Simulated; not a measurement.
# Rb_Mg (−1) in a 56-atom cell of MgSc2S4 (Fd-3m)

Wanted: the geometry of Rb_Mg at charge −1 in MgSc2S4 (Fd-3m), and the states that it brings. We take a cell of 56 host atoms with 1 Mg taken out and 1 Rb put in.

Program: an electronic-structure code. Level of theory: plane-wave PAW DFT, PBEsol; relaxation and single points of a defect supercell at fixed charge in a uniform background. Results are calculated unless marked as measured.

## Step 1: The starting structure

The cell holds 56 atoms: 7 Mg, 1 Rb, 16 Sc and 32 S. Cell: a = 10.581 Å, b = 10.581 Å, c = 10.581 Å, α = 90.0°, β = 90.0°, γ = 90.0°. It derives from MgSc2S4 (space group Fd-3m). Nearest the centre at fractional (0.250, 0.750, 0.750): Rb6 at 0.00 Å, S26 at 2.44 Å, S42 at 2.44 Å, S38 at 2.44 Å, S54 at 2.44 Å, Sc24 at 4.39 Å, Sc13 at 4.39 Å, Sc12 at 4.39 Å. The cell carries charge −1.

The host's dielectric constants go in as inputs: 6.61 for the electrons alone, 15.67 with the ions, from a response run on this crystal (DFPT, PBEsol) at that run's own cell.

The cell's shortest repeat is 10.6 Å.

## Step 2: Relaxing the atoms, PBEsol

Random displacements of about 0.05 Å break the site symmetry at the start, so that the relaxation can reach a distorted minimum if there is one. Forces are taken at one point at (¼, ¼, ¼). The cell holds 1 electron more than the neutral one, with a uniform background that keeps it neutral on the whole.

qm1.relax/input.yaml reads:

```yaml
crystal:
  lattice:
    - [10.58071308, 0.0, 0.0]
    - [0.0, 10.58071308, 0.0]
    - [0.0, 0.0, 10.58071308]
  atoms:
    - { symbol: Mg, position: [0.0, 0.0, 0.0] }
    - { symbol: Mg, position: [0.0, 0.5, 0.5] }
    - { symbol: Mg, position: [0.5, 0.0, 0.5] }
    - { symbol: Mg, position: [0.5, 0.5, 0.0] }
    - { symbol: Mg, position: [0.25, 0.25, 0.25] }
    - { symbol: Rb, position: [0.25, 0.75, 0.75] }
    - { symbol: Mg, position: [0.75, 0.25, 0.75] }
    - { symbol: Mg, position: [0.75, 0.75, 0.25] }
    - { symbol: Sc, position: [0.125, 0.125, 0.625] }
    - { symbol: Sc, position: [0.125, 0.625, 0.125] }
    - { symbol: Sc, position: [0.625, 0.125, 0.125] }
    - { symbol: Sc, position: [0.625, 0.625, 0.625] }
    - { symbol: Sc, position: [0.375, 0.375, 0.625] }
    - { symbol: Sc, position: [0.375, 0.875, 0.125] }
    - { symbol: Sc, position: [0.875, 0.375, 0.125] }
    - { symbol: Sc, position: [0.875, 0.875, 0.625] }
    - { symbol: Sc, position: [0.375, 0.125, 0.875] }
    - { symbol: Sc, position: [0.375, 0.625, 0.375] }
    - { symbol: Sc, position: [0.875, 0.125, 0.375] }
    - { symbol: Sc, position: [0.875, 0.625, 0.875] }
    - { symbol: Sc, position: [0.125, 0.375, 0.875] }
    - { symbol: Sc, position: [0.125, 0.875, 0.375] }
    - { symbol: Sc, position: [0.625, 0.375, 0.375] }
    - { symbol: Sc, position: [0.625, 0.875, 0.875] }
    - { symbol: S, position: [0.38308278, 0.11691722, 0.11691722] }
    - { symbol: S, position: [0.38308278, 0.61691722, 0.61691722] }
    - { symbol: S, position: [0.88308278, 0.11691722, 0.61691722] }
    - { symbol: S, position: [0.88308278, 0.61691722, 0.11691722] }
    - { symbol: S, position: [0.36691722, 0.36691722, 0.86691722] }
    - { symbol: S, position: [0.36691722, 0.86691722, 0.36691722] }
    - { symbol: S, position: [0.86691722, 0.36691722, 0.36691722] }
    - { symbol: S, position: [0.86691722, 0.86691722, 0.86691722] }
    - { symbol: S, position: [0.36691722, 0.13308278, 0.63308278] }
    - { symbol: S, position: [0.36691722, 0.63308278, 0.13308278] }
    - { symbol: S, position: [0.86691722, 0.13308278, 0.13308278] }
    - { symbol: S, position: [0.86691722, 0.63308278, 0.63308278] }
    - { symbol: S, position: [0.11691722, 0.11691722, 0.38308278] }
    - { symbol: S, position: [0.11691722, 0.61691722, 0.88308278] }
    - { symbol: S, position: [0.61691722, 0.11691722, 0.88308278] }
    - { symbol: S, position: [0.61691722, 0.61691722, 0.38308278] }
    - { symbol: S, position: [0.38308278, 0.38308278, 0.38308278] }
    - { symbol: S, position: [0.38308278, 0.88308278, 0.88308278] }
    - { symbol: S, position: [0.88308278, 0.38308278, 0.88308278] }
    - { symbol: S, position: [0.88308278, 0.88308278, 0.38308278] }
    - { symbol: S, position: [0.13308278, 0.36691722, 0.63308278] }
    - { symbol: S, position: [0.13308278, 0.86691722, 0.13308278] }
    - { symbol: S, position: [0.63308278, 0.36691722, 0.13308278] }
    - { symbol: S, position: [0.63308278, 0.86691722, 0.63308278] }
    - { symbol: S, position: [0.13308278, 0.13308278, 0.86691722] }
    - { symbol: S, position: [0.13308278, 0.63308278, 0.36691722] }
    - { symbol: S, position: [0.63308278, 0.13308278, 0.36691722] }
    - { symbol: S, position: [0.63308278, 0.63308278, 0.86691722] }
    - { symbol: S, position: [0.11691722, 0.38308278, 0.11691722] }
    - { symbol: S, position: [0.11691722, 0.88308278, 0.61691722] }
    - { symbol: S, position: [0.61691722, 0.38308278, 0.61691722] }
    - { symbol: S, position: [0.61691722, 0.88308278, 0.11691722] }
  host:
    repeats: [1, 1, 1]
    atoms:
      - { symbol: Mg, position: [0.0, 0.0, 0.0] }
      - { symbol: Mg, position: [0.0, 0.5, 0.5] }
      # ... 54 more atoms of the perfect host
total_charge: -1
basis:
  ecutwfc: 420
  xc_grid: 2
hamiltonian:
  xc: pbesol
kpoints:
  mp_grid: { grid: [1, 1, 1], shift: [0.25, 0.25, 0.25] }
scf:
  occupations: { method: fixed }
  max_iter: 60
output:
  forces: true
  charged_corrections:
    epsilon: 6.61
    static_epsilon: 15.67
    defect_position: [0.25, 0.75, 0.75]
relax:
  f_tol: 0.02
  max_steps: 80
  random_displacement: { amplitude: 0.05, seed: 7691 }
checkpoint:
  write: "../qm1.relax.run"
  compress: false
  write_wavefunctions: true
  write_every: 100000
```

Run with:

```bash
$ dft run input.yaml --threads 4 --pin off --max-ram 7536MiB --backend cpu --events-out ev --progress --plain --runs-dir out
```

Numbers of over 12 decimals in the logs are rounded to 6 here.

What it wrote:

```text
[... repeated set-up lines and file paths are left out, and long positions are rounded to six places ...]
Engine: dft, x86_64-unknown-linux-gnu
Pseudopotentials: kind: paw
Pseudopotential: Mg, paw, valence charge 10, recommended cutoff 420 eV (normal), Mg.paw
Pseudopotential: Rb, paw, valence charge 9, recommended cutoff 420 eV (normal), Rb.paw
Pseudopotential: Sc, paw, valence charge 11, recommended cutoff 420 eV (normal), Sc.paw
Pseudopotential: S, paw, valence charge 6, recommended cutoff 420 eV (normal), S.paw
Functional definition: PBEsol
  exchange = pbesol_x
  correlation = pbesol_c
Crystal: 56 atoms, lattice volume = 1184.527 Å³
Basis set: ecut = 420 eV, 23031 PW (Γ), exchange–correlation on 144×144×144 points (8 copies of the dense FFT grid, shifted against one another)
Bands: 280, of which v1, the nominal top of the filled ones, is band 224 counted from 1 (223 counted from 0)
Symmetry: 1 space group operations
k-points: 1
Non-local potential: Mg, projectors of the file, l = 0: 3, l = 1: 2, l = 2: 1
Non-local potential: Rb, projectors of the file, l = 0: 3, l = 1: 2, l = 2: 2
Non-local potential: Sc, projectors of the file, l = 0: 3, l = 1: 2, l = 2: 3, l = 3: 1
Non-local potential: S, projectors of the file, l = 0: 2, l = 1: 2, l = 2: 2
PAW form: soft (Blöchl's): semilocal exchange-correlation on the pseudo side does not see the compensation charge
PAW frozen core: Mg, regenerated for the run's functional, and the local potential with it (the file was generated under x = pbe(κ = 0.804, μ = 0.219515), c = pbe(β = 0.066725))
PAW frozen core: Rb, regenerated for the run's functional, and the local potential with it (the file was generated under x = pbe(κ = 0.804, μ = 0.219515), c = pbe(β = 0.066725))
PAW frozen core: Sc, regenerated for the run's functional, and the local potential with it (the file was generated under x = pbe(κ = 0.804, μ = 0.219515), c = pbe(β = 0.066725))
PAW frozen core: S, regenerated for the run's functional, and the local potential with it (the file was generated under x = pbe(κ = 0.804, μ = 0.219515), c = pbe(β = 0.066725))
PAW one-centre angular grid: Mg, 110 points (default); XC on 64 Gauss nodes
PAW one-centre angular grid: Rb, 110 points (default); XC on 64 Gauss nodes
PAW one-centre angular grid: Sc, 590 points (default); XC on 64 Gauss nodes
PAW one-centre angular grid: S, 110 points (default); XC on 64 Gauss nodes
Initial density: superposition of atomic densities (neutral atoms scaled as one to the charged cell's electrons: chi_scale 0, normalization atom), corrected by the library's trained network
Initial wavefunctions: pseudopotential atomic-orbital guess
Functional: x = pbesol(κ = 0.804, μ = 0.123457), c = pbesol(β = 0.046)
SCF iter   1: F=—  HF=-78789.835007 eV  |F-HF|=—  |Δ(HF+E_count)|=         —  Δρ=6.03e-3  dr2=4.72e-1  ethr=1.77e-3  ⟨swp⟩=5.0  Hψ=892  notcnv=0  defer=53
preconditioner: auto → Resta (q_TF=auto, 2.320 Å⁻¹)  ε∞=6.1  [insulator: Δε(μ)=1.872 eV  Ē_g=7.722 eV  n_scr=250 (ndim 8)  ℏωp=17.5 eV  f_vac=0.022  ε∞_Penn≈6.1]
SCF iter   2: F=—  HF=-78789.696950 eV  |F-HF|=—  |Δ(HF+E_count)|=   1.38e-1  Δρ=2.84e-3  dr2=1.24e-1  ethr=1.05e-4  ⟨swp⟩=3.0  Hψ=524  notcnv=0  defer=53
SCF iter   3: F=—  HF=-78789.663129 eV  |F-HF|=—  |Δ(HF+E_count)|=   3.38e-2  Δρ=6.32e-4  dr2=7.46e-3  ethr=2.77e-5  ⟨swp⟩=2.0  Hψ=363  notcnv=0  defer=54
SCF iter   4: F=—  HF=-78789.663883 eV  |F-HF|=—  |Δ(HF+E_count)|=   7.54e-4  Δρ=2.94e-4  dr2=1.49e-3  ethr=1.67e-6  ⟨swp⟩=2.0  Hψ=462  notcnv=0  defer=54
SCF iter   5: F=—  HF=-78789.664264 eV  |F-HF|=—  |Δ(HF+E_count)|=   3.81e-4  Δρ=8.25e-5  dr2=1.41e-4  ethr=3.31e-7  ⟨swp⟩=3.0  Hψ=433  notcnv=0  defer=54
SCF iter   6: F=—  HF=-78789.664352 eV  |F-HF|=—  |Δ(HF+E_count)|=   8.85e-5  Δρ=3.03e-5  dr2=1.72e-5  ethr=3.14e-8  ⟨swp⟩=2.0  Hψ=454  notcnv=0  defer=54
SCF iter   7: F=-78789.664367 eV  HF=-78789.664368 eV  |F-HF|=7.37e-7  |Δ(HF+E_count)|=   1.61e-5  Δρ=1.36e-5  dr2=3.62e-6  ethr=2.23e-9  ⟨swp⟩=4.0  Hψ=910  notcnv=0
SCF 1 converged in 7 iterations: F = -78789.664367 eV  dr2 = 3.62e-6
  greatest PAW one-centre occupation: 1.000 electrons in one spin orbital (limit 2), on the Mg atom at site 2 (counted from 0), in its partial waves of l = 0
relax step   1: F+E_penalty+E_count = -78789.66436747 eV  Δ(F+E_penalty+E_count) = +0.000e0 eV  max|allowed force component| = 3.027e0 eV/Å  Δτ_max = 0.0000 Å  (7 SCF iters, dr2 threshold 1.00e-5 eV, accepted)
[... the SCF cycles and remarks between the steps are left out from here to the last step ...]
relax step   2: F+E_penalty+E_count = -78792.09452359 eV  Δ(F+E_penalty+E_count) = -2.430e0 eV  max|allowed force component| = 9.875e-1 eV/Å  Δτ_max = 0.1949 Å  (5 SCF iters, dr2 threshold 1.00e-4 eV, accepted)
relax step   3: F+E_penalty+E_count = -78792.75973491 eV  Δ(F+E_penalty+E_count) = -6.652e-1 eV  max|allowed force component| = 1.275e-1 eV/Å  Δτ_max = 0.1770 Å  (6 SCF iters, dr2 threshold 6.10e-5 eV, accepted)
relax step   4: F+E_penalty+E_count = -78792.78266626 eV  Δ(F+E_penalty+E_count) = -2.293e-2 eV  max|allowed force component| = 5.659e-2 eV/Å  Δτ_max = 0.0358 Å  (6 SCF iters, dr2 threshold 1.02e-6 eV, accepted)
relax step   5: F+E_penalty+E_count = -78792.78642455 eV  Δ(F+E_penalty+E_count) = -3.758e-3 eV  max|allowed force component| = 2.425e-2 eV/Å  Δτ_max = 0.0080 Å  (6 SCF iters, accepted)
relax step   6: F+E_penalty+E_count = -78792.78607210 eV  Δ(F+E_penalty+E_count) = +3.524e-4 eV  max|allowed force component| = 6.888e-2 eV/Å  Δτ_max = 0.0323 Å  (7 SCF iters, rejected (line search))
SCF iter   1: F=—  HF=-78792.787031 eV  |F-HF|=—  |Δ(HF+E_count)|=         —  Δρ=4.69e-4  dr2=2.45e-3  ethr=4.45e-6  ⟨swp⟩=5.0  Hψ=520  notcnv=0  defer=53
SCF iter   2: F=—  HF=-78792.786715 eV  |F-HF|=—  |Δ(HF+E_count)|=   3.16e-4  Δρ=2.43e-4  dr2=5.32e-4  ethr=5.47e-7  ⟨swp⟩=2.0  Hψ=398  notcnv=0  defer=53
SCF iter   3: F=—  HF=-78792.786655 eV  |F-HF|=—  |Δ(HF+E_count)|=   5.92e-5  Δρ=4.96e-5  dr2=3.83e-5  ethr=1.19e-7  ⟨swp⟩=2.0  Hψ=362  notcnv=0  defer=50
SCF iter   4: F=—  HF=-78792.787603 eV  |F-HF|=—  |Δ(HF+E_count)|=   9.48e-4  Δρ=1.53e-5  dr2=4.82e-6  ethr=8.56e-9  ⟨swp⟩=2.0  Hψ=386  notcnv=0  defer=50
SCF iter   5: F=—  HF=-78792.787603 eV  |F-HF|=—  |Δ(HF+E_count)|=   1.55e-7  Δρ=5.05e-6  dr2=5.74e-7  ethr=1.08e-9  ⟨swp⟩=2.0  Hψ=362  notcnv=0  defer=50
SCF iter   6: F=-78792.787603 eV  HF=-78792.787603 eV  |F-HF|=3.10e-8  |Δ(HF+E_count)|=   1.81e-7  Δρ=1.73e-6  dr2=6.45e-8  ethr=2.23e-11  ⟨swp⟩=4.0  Hψ=912  notcnv=0
SCF 7 converged in 6 iterations: F = -78792.787603 eV  dr2 = 6.45e-8
relax step   7: F+E_penalty+E_count = -78792.78760343 eV  Δ(F+E_penalty+E_count) = -1.179e-3 eV  max|allowed force component| = 6.566e-3 eV/Å  Δτ_max = 0.0141 Å  (6 SCF iters, accepted)
NSCF: frozen V_eff on 1 k-points
the band table was solved once a step of the walk had ended and its energy, with any forces and stress, was formed, with the checks that follow a solve (1197 applications of the Hamiltonian). They found nothing against the state; [...]
SCF converged after 6 iterations
Free energy (F): -78792.787603 eV
Harris-Foulkes:  -78792.787603 eV  (|F-HF|=3.10e-8)
Internal energy: -78792.787603 eV  (E = F + TS)
E sigma→0 (E₀):  -78792.787603 eV
Fermi energy:    5.984256 eV
--- Per-component energies (eV) ---
  E_band       = -5466.515026
  E_kinetic    = 8395.632141
  E_local      = -32527.993311  (includes V_loc(G=0)·N_el)
  E_nonlocal   = 3060.201655
  E_hartree    = 11572.527818
  E_xc         = -5116.417002
  E_vxc        = -5324.062710  (∫ρ·V_xc dr)
  E_paw        = -38130.692809  (= ΣΔE_a)
  E_vpaw       = -2215.352169  (= ΣTr[D̂ρ^β])
  E_aug_tail   = 0.000181  (compensation charges beyond the density's cutoff)
  E_ewald      = -26050.628762
  E_core_change = 4.582485  (= ΣΔE_core)
  E_smearing   = -0.000000  (= −TS)
  E_closure    = -0.000000  (closes the sum)
  E_deformation_potential = -13.701959  (in the stress; not in F)
  Σ components = -78792.787603   (vs F -78792.787603, Δ=0.00e0)
--- Forces (eV/Å), atoms counted from 1 ---
  atom   1  Mg     0.00031535    -0.00285585    -0.00236846
  atom   2  Mg     0.00202635     0.00160069     0.00107033
  [... 3 atoms left out ...]
  atom   6  Rb    -0.00005082    -0.00074123     0.00036573
  [... 5 atoms left out ...]
  atom  12  Sc    -0.00124803    -0.00200530     0.00013442
  atom  13  Sc     0.00118344    -0.00144438    -0.00074335
  atom  14  Sc    -0.00500825     0.00014189    -0.00153203
  [... 3 atoms left out ...]
  atom  18  Sc     0.00537961    -0.00272640    -0.00282963
  [... 2 atoms left out ...]
  atom  21  Sc     0.00035935     0.00361441    -0.00359233
  [... 4 atoms left out ...]
  atom  26  S     -0.00228276    -0.00262829    -0.00051645
  [... 11 atoms left out ...]
  atom  38  S     -0.00190429    -0.00156867     0.00157970
  [... 3 atoms left out ...]
  atom  42  S      0.00271570     0.00062829     0.00136141
  [... 11 atoms left out ...]
  atom  54  S     -0.00415494     0.00050984    -0.00007314
  [... 2 atoms left out ...]
  max |Σ_I F_I| component: 5.58e-6 eV/Å
--- Charged-cell corrections in eV (Makov–Payne, q = -1.000 e, ε = 15.670) ---
  F (periodic)     = -78792.787603  (uncorrected; the corrections below are reported, never added to it)
  E_corr1          = +0.123209  (monopole, q²α_M/2εL)
  F Makov-Payne    = -78792.664394  (F + E_corr1; no measured alignment; for a localised charge, not one spread in a band: unchecked)
  no potential alignment in this run, which stands beside a crystal: run the host's input off dft write-host-input, and read the two finished runs by dft place-levels (neither reads a slab, a wire or a sheet, whose cell leaves a vacuum)
--- Band table (eV) ---
  k-point 0: bands = ["-68.3850", "-68.3796", "-68.3793", "-68.3793", [... 272 left out ...] "10.1690", "10.2404", "10.2711", "10.2714"]
--- Relaxed structure (7 steps of the walk, 6 accepted, 0 SCFs on fresh bases) ---
  F+E_penalty+E_count = -78792.78760343 eV   max|allowed force component| = 6.566e-3 eV/Å
  atoms:
    - { symbol: Mg, position: [0.000604, -0.000561, -0.000460] }
    - { symbol: Mg, position: [0.000613, 0.500219, 0.500325] }
    [... 3 atoms left out ...]
    - { symbol: Rb, position: [0.248332, 0.748346, 0.748570] }
    [... 5 atoms left out ...]
    - { symbol: Sc, position: [0.632134, 0.620563, 0.620606] }
    - { symbol: Sc, position: [0.379863, 0.369636, 0.621277] }
    - { symbol: Sc, position: [0.378636, 0.878015, 0.129981] }
    [... 3 atoms left out ...]
    - { symbol: Sc, position: [0.379787, 0.621179, 0.369753] }
    [... 2 atoms left out ...]
    - { symbol: Sc, position: [0.121411, 0.369181, 0.879843] }
    [... 4 atoms left out ...]
    - { symbol: S, position: [0.403167, 0.598420, 0.598500] }
    [... 11 atoms left out ...]
    - { symbol: S, position: [0.098515, 0.597949, 0.902934] }
    [... 3 atoms left out ...]
    - { symbol: S, position: [0.401358, 0.900808, 0.900994] }
    [... 11 atoms left out ...]
    - { symbol: S, position: [0.098722, 0.902848, 0.598085] }
    [... 2 atoms left out ...]
```

It took 68 s on 4 threads of Intel Xeon 6975P-C (Granite Rapids), shared host; peak memory 2.1 GiB.

Relaxation path:

| step | energy less that of the first step (eV) | largest force component (eV/Å) |
| --- | --- | --- |
| 1 | 0.0000 | 3.0271 |
| 2 | -2.4302 | 0.9875 |
| 3 | -3.0954 | 0.1275 |
| 4 | -3.1183 | 0.0566 |
| 5 | -3.1221 | 0.0243 |
| 6 | -3.1217 | 0.0689 |
| 7 | -3.1232 | 0.0066 |

Relaxation step 6 was tried and not accepted.

The atoms that moved most (Å, from the sites as typed, ahead of the random displacement, the mean shift of all atoms taken out):

| atom | dx | dy | dz | length |
| --- | --- | --- | --- | --- |
| S38 | -0.196 | -0.198 | 0.211 | 0.350 |
| S54 | -0.194 | 0.211 | -0.198 | 0.349 |
| S26 | 0.211 | -0.193 | -0.194 | 0.346 |
| S42 | 0.192 | 0.190 | 0.190 | 0.330 |
| Sc9 | -0.045 | 0.074 | -0.047 | 0.099 |
| Sc12 | 0.074 | -0.045 | -0.046 | 0.098 |
| Sc10 | -0.045 | -0.046 | 0.073 | 0.097 |
| Sc22 | -0.040 | 0.052 | -0.059 | 0.088 |

The largest force component ends at 0.0066 eV/Å, within the tolerance of 0.02 eV/Å. The energy fell by 3.12 eV, counted from the randomly displaced start.

Neighbours of Rb6 at the end:

| atom | distance (Å) |
| --- | --- |
| S38 | 2.777 |
| S54 | 2.777 |
| S26 | 2.779 |
| S42 | 2.797 |
| S36 | 4.322 |
| S45 | 4.324 |
| S50 | 4.325 |
| S32 | 4.356 |
| S29 | 4.363 |
| S30 | 4.363 |
| S49 | 4.378 |
| S46 | 4.378 |
| S34 | 4.384 |
| S52 | 4.385 |
| S33 | 4.385 |
| S48 | 4.387 |

(Continued in part 2 of 2.)

[Logs are printed without paths, hosts, clocks, repeated set-up lines and the standing remarks that a program may print on its own settings, such as how far it seeks lower states.]

[Hosts, paths, dates, database ids (printed as entryN), source tags and the programs' standing remarks are cut or masked in the printed files.]

[A defect's name tells the site on which it was built; relaxed atoms can leave that site.]

[For some hosts the program warned that the k-mesh of the response run may be too coarse for force constants and the static dielectric constant; such warnings are not shown here.]
